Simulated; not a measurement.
# Zr3N4 (I-43d): the gap up the ladder of methods, part 2 of 2

Wanted: a ladder of band gaps for Zr3N4 (I-43d), from density functionals to G0W0.

Density functionals, hybrids and G0W0, plane waves, PAW. Known limits of the many-body steps: finite bands, screening cutoff and k mesh; no spin-orbit coupling in G0W0.

So far. Step 6 (HSE06 on the 4×4×4 mesh): Over mesh and listed points the gap is 1.571 eV, direct, at k = Γ. HSE06 against PBE: 1.571 − 0.689 = +0.882 eV. The runs also differ in mesh (6×6×6 and 4×4×4), so how much of this comes from the functional alone is not known. Step 7 (PBE0 on the 4×4×4 mesh): Over mesh and listed points the gap is 2.266 eV, direct, at k = Γ. PBE0 against HSE06: 2.266 − 1.571 = +0.695 eV, with the same mesh, files and cutoff, and both edges at the same k points.

In doubt: masses and optical values from hybrid runs of this build are listed as unsure (step 10), which bears on the screening that GW takes from such a start.

### 8. DDH-PBE0 on the 4×4×4 mesh

The input asks for a share of exact exchange of one over the crystal's ε∞, which the program works out first.

This step: DFT, dielectric-dependent PBE0 (fraction 1/eps_inf of PBE), plane waves, PAW; PAW set soft_1.

Input file input.yaml:

```yaml
crystal:
  lattice:
    - [-3.37, 3.37, 3.37]
    - [3.37, -3.37, 3.37]
    - [3.37, 3.37, -3.37]
  atoms:
    - { symbol: Zr, position: [0.25, 0.625, 0.375] }
    - { symbol: Zr, position: [0.375, 0.25, 0.625] }
    - { symbol: Zr, position: [0.75, 0.875, 0.125] }
    - { symbol: Zr, position: [0.125, 0.75, 0.875] }
    - { symbol: Zr, position: [0.625, 0.375, 0.25] }
    - { symbol: Zr, position: [0.875, 0.125, 0.75] }
    - { symbol: "N", position: [0.126, 0.126, 0.126] }
    - { symbol: "N", position: [0.874, 0.5, 0.0] }
    - { symbol: "N", position: [0.5, 0.0, 0.374] }
    - { symbol: "N", position: [0.0, 0.874, 0.5] }
    - { symbol: "N", position: [0.374, 0.5, 0.0] }
    - { symbol: "N", position: [0.626, 0.626, 0.626] }
    - { symbol: "N", position: [0.0, 0.374, 0.5] }
    - { symbol: "N", position: [0.5, 0.0, 0.874] }
  host: atoms
kpoints:
  mp_grid: { grid: [4, 4, 4] }
  band_path:
    path:
      - [0.0, 0.0, 0.0]
      - [0.5, -0.5, 0.5]
      - [0.0, 0.0, 0.5]
      - [0.25, 0.25, 0.25]
    npoints: 1
hamiltonian:
  xc:
    exchange: pbe
    correlation: pbe
    exx: { coeff: inverse_dielectric }
  pseudopotentials: { kind: paw, paw: { folder: soft_1 } }
scf:
  occupations: { method: fixed }
  n_extra_bands: 8
output:
  eigenvalues: true
```

Started as:

```
$ dft run input.yaml --threads 2 --pin off --max-ram 73728MiB --backend cuda --events-out ev --progress --plain --runs-dir out --devices 1 --max-vram 13GiB
```

Numbers of over 12 decimals in the logs are rounded to 6 here.

The program printed:

```text
[...]
the fraction of exact exchange is that of a crystal of Zr6N8
GPUs: using 1 of 1 available (devices: 1).
[...]
a weight of exact exchange comes from the crystal, and the text's number only plans the run
Solving k-mesh 4×4×4 for the fraction of exact exchange
[...]
Fermi energy:    15.924635 eV
[...]
--- Band table (eV; the first three rows and the last of 8) ---
  k-point 0: bands = [... 52 lower, 14.6263, 15.9246, 15.9246, 15.9246, 17.1016, 17.1016, 17.9391, 17.9391, ... 4 higher]
  k-point 1: bands = [... 52 lower, 14.5930, 14.9956, 15.3871, 15.6177, 17.8351, 17.9544, 18.4860, 18.4993, ... 4 higher]
  k-point 2: bands = [... 52 lower, 14.3458, 14.3458, 14.9926, 14.9926, 18.7245, 18.7245, 18.7973, 18.7973, ... 4 higher]
  k-point 7: bands = [... 52 lower, 15.3412, 15.3412, 15.3412, 15.3412, 19.9071, 19.9071, 19.9071, 19.9071, ... 4 higher]
[key lines of the parts left out:]
Free energy (F): -28199.910271 eV
```

It took 55 s on 1 × NVIDIA H100 80GB HBM3 (shared by 6 runs) with 2 threads of AMD EPYC 7R13 (Zen 3), shared host; peak memory 1.8 GiB; 87 s of CPU time.

This step gave:

* gap: 1.177 eV
* valence top at: Γ
* conduction bottom at: Γ
* least direct gap: 1.177 eV
* exact-exchange fraction: 0.08100

Over mesh and listed points the gap is 1.177 eV, direct, at k = Γ. DDH-PBE0 against PBE0: 1.177 − 2.266 = −1.089 eV, with the same mesh, files and cutoff, and both edges at the same k points.

### 9. G0W0@PBE, 4×4×4 mesh, 839 empty bands, screening to 180 eV, PAW set soft_1 files

G0W0 replaces the xc potential by a self-energy built once from the orbitals of the start. Levels are corrected in the window of bands that the input names, at points of the mesh.

This step: G0W0 on PBE, plane waves, PAW; PAW set soft_1.

input.yaml, as its differences from that of step 8:

```diff
@@ -20,17 +20,6 @@
     - { symbol: "N", position: [0.5, 0.0, 0.874] }
-  host: atoms
 kpoints:
   mp_grid: { grid: [4, 4, 4] }
-  band_path:
-    path:
-      - [0.0, 0.0, 0.0]
-      - [0.5, -0.5, 0.5]
-      - [0.0, 0.0, 0.5]
-      - [0.25, 0.25, 0.25]
-    npoints: 1
 hamiltonian:
-  xc:
-    exchange: pbe
-    correlation: pbe
-    exx: { coeff: inverse_dielectric }
+  xc: pbe
   pseudopotentials: { kind: paw, paw: { folder: soft_1 } }
@@ -38,4 +27,7 @@
   occupations: { method: fixed }
-  n_extra_bands: 8
-output:
-  eigenvalues: true
+gw:
+  n_empty_bands: 839
+  ecut_chi: 180.0
+  qp_bands: [v4, c4]
+  qp_kpoints: band_edges
+  screening: { model: contour_deformation }
```

The program printed:

```text
GPUs: using 1 of 1 available (devices: 1).
[...]
GPU FFT provider: cuFFT
GPU libraries: cuBLAS 13.8.2, cuFFT 12.4.0, cuSOLVER 12.3.4
Crystal: 14 atoms, lattice volume = 153.091 Å³
Basis set: ecut = 420 eV, 3043 PW (Γ)
Bands: 70, of which v1, the nominal top of the filled ones, is band 56 counted from 1 (55 counted from 0)
Symmetry: 24 space group operations
[...]
k-points: 8 of 64 (time reversal used)
[...]
0    60     17.7006   -11.3955    -4.8011   -16.5961  0.7917    18.1017    18.1001  root
[...]
7    57     19.6000   -12.4503    -5.1278   -18.0415  0.7607    20.0668    20.0633  root
     7    58     19.6000   -12.4503    -5.1278   -18.0415  0.7607    20.0668    20.0633  root
     7    59     19.6000   -12.4503    -5.1278   -18.0415  0.7607    20.0668    20.0633  root
     7    60     19.6000   -12.4503    -5.1278   -18.0415  0.7607    20.0668    20.0633  root
[key lines of the parts left out:]
SCF converged after 8 iterations
Free energy (F): -28195.909251 eV
Fermi energy:    16.198239 eV
```

It took 68 s on 1 × NVIDIA H100 80GB HBM3 (shared by 6 runs) with 2 threads; peak memory 2.8 GiB.

Numbers from this step:

| Quantity | Value |
| --- | --- |
| bands summed | 895 |
| RPA ε∞ on this mesh (eigenvalues) | 11.87, 11.87, 11.87 |
| plane waves in the screening matrix | 887 |
| G0W0 gap over the corrected points | 1.254 eV |
| k of the valence top | 0, 0, 0 |
| k of the conduction bottom | 0, 0, 0 |
| starting gap on the mesh | 0.6894 eV |
| Z at the valence top | 0.7548 |
| Z at the conduction bottom | 0.7960 |
| least direct G0W0 gap over the corrected points | 1.254 eV |

Over 7 of 8 irreducible mesh points the G0W0 gap is 1.254 eV, direct, at k = Γ. The PBE gap of this run on the mesh is 0.689 eV. The two states that bound the G0W0 gap lie that far apart at the start, so the correction of the gap is 1.254 − 0.689 = +0.565 eV.

### 10. G0W0@HSE06, 4×4×4 mesh, 390 empty bands, screening to 108 eV, PAW set soft_1 files

This step: G0W0 on HSE06, plane waves, PAW; PAW set soft_1.

input.yaml, as its differences from that of step 9:

```diff
@@ -23,3 +23,3 @@
 hamiltonian:
-  xc: pbe
+  xc: hse06
   pseudopotentials: { kind: paw, paw: { folder: soft_1 } }
@@ -28,4 +28,4 @@
 gw:
-  n_empty_bands: 839
-  ecut_chi: 180.0
+  n_empty_bands: 390
+  ecut_chi: 108
   qp_bands: [v4, c4]
```

The program printed:

```text
GPUs: using 1 of 1 available (devices: 1).
[...]
GPU FFT provider: cuFFT
GPU libraries: cuBLAS 13.8.2, cuFFT 12.4.0, cuSOLVER 12.3.4
Crystal: 14 atoms, lattice volume = 153.091 Å³
Basis set: ecut = 420 eV, 3043 PW (Γ)
Bands: 70, of which v1, the nominal top of the filled ones, is band 56 counted from 1 (55 counted from 0)
Symmetry: 24 space group operations
[...]
k-points: 8 of 64 (time reversal used)
[...]
0    59     18.1114   -10.9816    -4.5163   -15.8011  0.8182    18.4152    18.4146  root
     0    60     18.1114   -10.9816    -4.5163   -15.8011  0.8182    18.4152    18.4146  root
[...]
7    57     20.1736   -12.0427    -4.6960   -17.0953  0.7949    20.5317    20.5303  root
     7    58     20.1736   -12.0427    -4.6960   -17.0953  0.7949    20.5317    20.5303  root
     7    59     20.1736   -12.0427    -4.6960   -17.0953  0.7949    20.5317    20.5303  root
     7    60     20.1736   -12.0427    -4.6960   -17.0953  0.7949    20.5317    20.5303  root
[key lines of the parts left out:]
Free energy (F): -28209.891361 eV
Fermi energy:    15.663444 eV
```

Run time: 69 s. Hardware: 1 × NVIDIA H100 80GB HBM3 (shared by 6 runs) with 2 threads; peak memory 2.4 GiB; 88 s of CPU time.

This step gave:

```yaml
bands_summed: 446
rpa_eps_infinity_on_this_mesh_eigenvalues: 8.696, 8.696, 8.696
plane_waves_in_the_screening_matrix: 381
g0w0_gap_over_the_corrected_points: 1.363 eV
k_of_the_valence_top: 0, 0, 0
k_of_the_conduction_bottom: 0, 0, 0
starting_gap_on_the_mesh: 1.571 eV
z_at_the_valence_top: 0.7878
z_at_the_conduction_bottom: 0.8218
least_direct_g0w0_gap_over_the_corrected_points: 1.363 eV
```

Over 7 of 8 irreducible mesh points the G0W0 gap is 1.363 eV, direct, at k = Γ. The HSE06 gap of this run on the mesh is 1.571 eV. The two states that bound the G0W0 gap lie that far apart at the start, so the correction of the gap is 1.363 − 1.571 = −0.208 eV. G0W0@HSE06 against G0W0@PBE with 446 bands (a further run, in the table below): 1.363 − 1.120 = +0.243 eV, with the same mesh, files and cutoffs, and both edges at the same k points.

### 11. G0W0@LDA, 4×4×4 mesh, 390 empty bands, screening to 108 eV, PAW set soft_1 files

This step: G0W0 on LDA, plane waves, PAW; PAW set soft_1.

input.yaml, as its differences from that of step 10:

```diff
@@ -23,4 +23,4 @@
 hamiltonian:
-  xc: hse06
-  pseudopotentials: { kind: paw, paw: { folder: soft_1 } }
+  xc: lda
+  pseudopotentials: { kind: paw, paw: { folder: soft_1 }, xc_functional: pbe }
 scf:
```

The program printed:

```text
GPUs: using 1 of 1 available (devices: 1).
[...]
GPU FFT provider: cuFFT
GPU libraries: cuBLAS 13.8.2, cuFFT 12.4.0, cuSOLVER 12.3.4
Crystal: 14 atoms, lattice volume = 153.091 Å³
Basis set: ecut = 420 eV, 3043 PW (Γ)
Bands: 70, of which v1, the nominal top of the filled ones, is band 56 counted from 1 (55 counted from 0)
Symmetry: 24 space group operations
[...]
k-points: 8 of 64 (time reversal used)
[...]
0    60     17.3288   -11.3818    -4.6631   -16.9052  0.7935    18.1972    18.1892  root
[...]
7    57     19.2555   -12.4355    -4.9534   -18.3041  0.7632    20.1863    20.1706  root
     7    58     19.2555   -12.4355    -4.9534   -18.3041  0.7632    20.1863    20.1706  root
     7    59     19.2555   -12.4355    -4.9534   -18.3041  0.7632    20.1863    20.1706  root
     7    60     19.2555   -12.4355    -4.9534   -18.3041  0.7632    20.1863    20.1706  root
[key lines of the parts left out:]
SCF converged after 8 iterations
Free energy (F): -27480.056887 eV
Fermi energy:    15.887459 eV
```

Elapsed: 23 s, on 1 × NVIDIA H100 80GB HBM3 (shared by 6 runs) with 2 threads; peak memory 1.6 GiB; 28 s of CPU time.

Numbers from this step:

| Item | Value |
| --- | --- |
| bands summed | 446 |
| RPA ε∞ on this mesh (eigenvalues) | 12.17, 12.17, 12.17 |
| plane waves in the screening matrix | 381 |
| G0W0 gap over the corrected points | 1.183 eV |
| k of the valence top | 0, 0, 0 |
| k of the conduction bottom | 0, 0, 0 |
| starting gap on the mesh | 0.6213 eV |
| Z at the valence top | 0.7583 |
| Z at the conduction bottom | 0.7976 |
| least direct G0W0 gap over the corrected points | 1.183 eV |

Over 7 of 8 irreducible mesh points the G0W0 gap is 1.183 eV, direct, at k = Γ. The LDA gap of this run on the mesh is 0.621 eV. The two states that bound the G0W0 gap lie that far apart at the start, so the correction of the gap is 1.183 − 0.621 = +0.562 eV. G0W0@LDA against G0W0@HSE06 with 446 bands: 1.183 − 1.363 = −0.180 eV, with the same mesh, files and cutoffs, and both edges at the same k points.

### 12. All levels together

Each gap is the least one over the points named; times are wall times on shared hosts, not benchmarks. A G0W0 time includes the run's own self-consistent start. Runs with listed points see these and the mesh alone, so an edge that moves elsewhere is missed. Rows marked * are further runs, not shown as steps, whose inputs differ from the G0W0 step on the same start in the columns given; solver thresholds can differ too.

| level | mesh | files, cutoff | bands summed, screening | points | gap (eV) | valence top | conduction bottom | least direct gap (eV) | time |
| --- | --- | --- | --- | --- | --- | --- | --- | --- | --- |
| LDA | 6×6×6 | soft_1 PAW, 420 eV | - | mesh and listed points | 0.621 | Γ | Γ | 0.621 | 6.5 s |
| PBEsol | 6×6×6 | soft_1 PAW, 420 eV | - | mesh and listed points | 0.623 | Γ | Γ | 0.623 | 3.9 s |
| PBE | 6×6×6 | soft_1 PAW, 420 eV | - | mesh and path | 0.689 | Γ | Γ | 0.689 | 9.9 s |
| PBE+SOC | 6×6×6 | soft_1 PAW, 420 eV | - | mesh and listed points | 0.664 | Γ | Γ | 0.664 | 6.4 s |
| HSE06 | 4×4×4 | soft_1 PAW, 420 eV | - | mesh and listed points | 1.571 | Γ | Γ | 1.571 | 35 s |
| PBE0 | 4×4×4 | soft_1 PAW, 420 eV | - | mesh and listed points | 2.266 | Γ | Γ | 2.266 | 33 s |
| DDH-PBE0 | 4×4×4 | soft_1 PAW, 420 eV | - | mesh and listed points | 1.177 | Γ | Γ | 1.177 | 55 s |
| G0W0@PBE* | 4×4×4 | soft_1 PAW, 420 eV | 193, 54 eV | 7 of 8 irreducible mesh points | 1.026 | Γ | Γ | 1.026 | 9.5 s |
| G0W0@PBE* | 4×4×4 | soft_1 PAW, 420 eV | 446, 108 eV | 7 of 8 irreducible mesh points | 1.120 | Γ | Γ | 1.120 | 20 s |
| G0W0@PBE | 4×4×4 | soft_1 PAW, 420 eV | 895, 180 eV | 7 of 8 irreducible mesh points | 1.254 | Γ | Γ | 1.254 | 68 s |
| G0W0@PBE* | 2×2×2 | soft_1 PAW, 420 eV | 446, 108 eV | all 3 irreducible mesh points | 1.100 | Γ | Γ | 1.100 | 7.2 s |
| G0W0@HSE06 | 4×4×4 | soft_1 PAW, 420 eV | 446, 108 eV | 7 of 8 irreducible mesh points | 1.363 | Γ | Γ | 1.363 | 69 s |
| G0W0@LDA | 4×4×4 | soft_1 PAW, 420 eV | 446, 108 eV | 7 of 8 irreducible mesh points | 1.183 | Γ | Γ | 1.183 | 23 s |

### 13. Outcome

```
LDA, over mesh and listed points                                 : 0.621 eV
PBEsol, over mesh and listed points                              : 0.623 eV
PBE, over mesh and path                                          : 0.689 eV
PBE+SOC, over mesh and listed points                             : 0.664 eV
HSE06, over mesh and listed points                               : 1.571 eV
PBE0, over mesh and listed points                                : 2.266 eV
DDH-PBE0, over mesh and listed points                            : 1.177 eV
G0W0@PBE (895 bands, 4×4×4), over 7 of 8 irreducible mesh points : 1.254 eV
G0W0@HSE06, over 7 of 8 irreducible mesh points                  : 1.363 eV
G0W0@LDA, over 7 of 8 irreducible mesh points                    : 1.183 eV
known limits                                                     : finite bands, screening cutoff and k mesh; no spin-orbit coupling in G0W0
```

What this shows: The rows run from 0.621 eV (LDA) to 2.266 eV (PBE0). They differ in mesh, bands and screening cutoff of G0W0 and the points over which the gap was sought as well as in level, so only pairs that share these are like for like. PBEsol against LDA: 0.623 − 0.621 = +0.002 eV, with the same mesh, files and cutoff, and both edges at the same k points. PBE against PBEsol: 0.689 − 0.623 = +0.066 eV, with the same mesh, files and cutoff, and both edges at the same k points. PBE+SOC against PBE: 0.664 − 0.689 = −0.025 eV, with the same mesh, set of files (read in its fully relativistic form for the spin-orbit run) and cutoff, and both edges at the same k points. The spin-orbit run sees mesh and listed points alone, so its gap is an upper bound: the coupling can move an edge off these points, the more so as this crystal has no centre of inversion, and the change over the zone, its sign included where it is small, is not known. PBE0 against HSE06: 2.266 − 1.571 = +0.695 eV, with the same mesh, files and cutoff, and both edges at the same k points. DDH-PBE0 against PBE0: 1.177 − 2.266 = −1.089 eV, with the same mesh, files and cutoff, and both edges at the same k points. G0W0@HSE06 against G0W0@PBE with 446 bands: 1.363 − 1.120 = +0.243 eV, with the same mesh, files and cutoffs, and both edges at the same k points. G0W0@LDA against G0W0@HSE06 with 446 bands: 1.183 − 1.363 = −0.180 eV, with the same mesh, files and cutoffs, and both edges at the same k points. The dielectric-dependent hybrid took 0.081 of exact exchange, against 0.25 in PBE0. G0W0@PBE (895 bands, 4×4×4) moves the gap of its own start on the mesh by 1.254 − 0.689 = +0.565 eV, between the same two levels. Both edges that PBE shows over mesh and path lie at k points where levels were corrected. Levels at other points were not corrected, so a lower G0W0 gap elsewhere in the zone is not ruled out. G0W0@HSE06 moves the gap of its own start on the mesh by 1.363 − 1.571 = −0.208 eV, between the same two levels. Both edges that HSE06 shows over mesh and listed points lie at k points where levels were corrected. Levels at other points were not corrected, so a lower G0W0 gap elsewhere in the zone is not ruled out. G0W0@LDA moves the gap of its own start on the mesh by 1.183 − 0.621 = +0.562 eV, between the same two levels. Both edges that LDA shows over mesh and listed points lie at k points where levels were corrected. Levels at other points were not corrected, so a lower G0W0 gap elsewhere in the zone is not ruled out. What spin-orbit coupling does to the G0W0 levels was not computed, so no sum with the G0W0 gap is formed. For G0W0@PBE: from 193 bands and 54 eV to 895 bands and 180 eV the gap moves by 1.254 − 1.026 = +0.228 eV (rung by rung 1.026, 1.120, 1.254 eV); bands and screening cutoff rise together, so their parts are not told apart. A line in one over the bands through the two highest rungs gives 1.254 + (1.254 − 1.120) × 446 / (895 − 446) = 1.387 eV, and through the pair below 1.120 + (1.120 − 1.026) × 193 / (446 − 193) = 1.192 eV. The two differ by 0.195 eV, not under the 0.030 eV asked, so the law does not hold well over these rungs and the limit is not known. The other G0W0 rows are shown at one basis each (446 bands), so their distance from the limit is not known here. With the 2×2×2 mesh in place of the 4×4×4 mesh and all else as in the G0W0@PBE row with 446 bands, the gap differs by 1.100 − 1.120 = −0.020 eV, and that of the start by 0.689 − 0.689 = +0.000 eV. The G0W0 runs are scalar-relativistic. G0W0@PBE runs of this series with other atomic data on the same mesh, not shown as steps, give 1.117 eV (hard PAW, 870 eV, 446 bands, screening to 108 eV; the table's row with the same empty bands and screening cutoff has 1.120 eV); where bands and cutoffs differ too, the part of the files is not isolated.

[Paths, hosts, dates, memory and timing lines, banners, echoed tables and standing remarks are left out of the program output.]

[Logs are printed without paths, hosts, clocks, repeated set-up lines and the standing remarks that a program may print on its own settings, such as how far it seeks lower states.]

[Runs of the session that timed out or met a known fault of the program may be left out.]

[Cells called generated may have been cut or substituted from an entry of the Crystallography Open Database or the Materials Project.]

[Hosts, paths, dates, database ids (printed as entryN), source tags and the programs' standing remarks are cut or masked in the printed files.]

[Where an RPA ε∞ is given, it is that of the G0W0 mesh and is not shown converged in it. Names of k-points follow the symmetry that the program found, which can be lower than the space group named. Band edges on a path are those of the sampled points; other points can move an edge, and change direct to indirect where valleys lie close.]

[Hybrid gaps are those of their k-mesh and are not shown converged in it.]
